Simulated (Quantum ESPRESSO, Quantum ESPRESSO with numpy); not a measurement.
Entries from a set of simulations; values are calculated unless marked as measured.

**Carriers in HfO2**

Symmetry: P4_2/nmc, No. 137, tetragonal system. Conventional cell: a = 3.558 Å, b = 3.558 Å, c = 5.140 Å, α = 90.00°, β = 90.00°, γ = 90.00°. Hf has 8 O at 2.06 to 2.35 Å nearest. Nearest to O lie 4 Hf at 2.06 to 2.35 Å. Farther neighbours and most contacts between anions are not listed.

```yaml
method: DFT PBEsol, scalar-relativistic, plane waves, GBRV ultrasoft pseudopotentials
program: Quantum ESPRESSO 7.5 and Quantum ESPRESSO with numpy post-processing
settings_of_one_run: cutoff 45 Ry, 6×6×4 k-mesh, fixed occupations, SCF threshold 1.00e-11 Ry
cost: 8 runs, 2.6 min in all on 8 MPI ranks of Arm Neoverse V1, shared host (the runs of this entry)
notes: At 300 K and 1e18 cm⁻³ the electrons give a Lorenz number of 2.17e-8 V²/K², against 1.86e-8 for one parabolic band: non-parabolic or further bands raise it, and so does an edge that the interpolation resolves poorly, so the value is rough. Semilocal functionals usually give gaps that are too small, and light masses that are too light along with them. Spin–orbit coupling is left out, which can shift and split bands of the heavier elements.
gap: 4.606 eV, indirect
valence_band_maximum: A
conduction_band_minimum: Γ
electron_masses_m: 0.785, 0.785, 0.996
hole_masses_along_100_from_the_top_branch_down_m: 0.997, 0.997
hole_masses_along_001_from_the_top_branch_down_m: 2.64, 2.64
seebeck_coefficient_at_300_k_n_type_1e19_cm_minus3_x_y_z: -317, -317, -303 µV/K
seebeck_coefficient_at_300_k_p_type_1e19_cm_minus3_x_y_z: 594, 594, 601 µV/K
```

HfO2 has an indirect gap of 4.61 eV at this level, from A to Γ, with conductivity masses of 0.84 mₑ (from the curvature) for electrons and 1.9 mₑ (thermal average) for holes. The valence top is 2-fold degenerate, so holes have several branches whose masses depend on direction.

[Launcher and loader lines and one remark on files are left out of these logs.]

[Logs are printed without paths, hosts, clocks, repeated set-up lines and the standing remarks that a program may print on its own settings, such as how far it seeks lower states.]

[Hosts, paths, dates, database ids (printed as entryN), source tags and the programs' standing remarks are cut or masked in the printed files.]
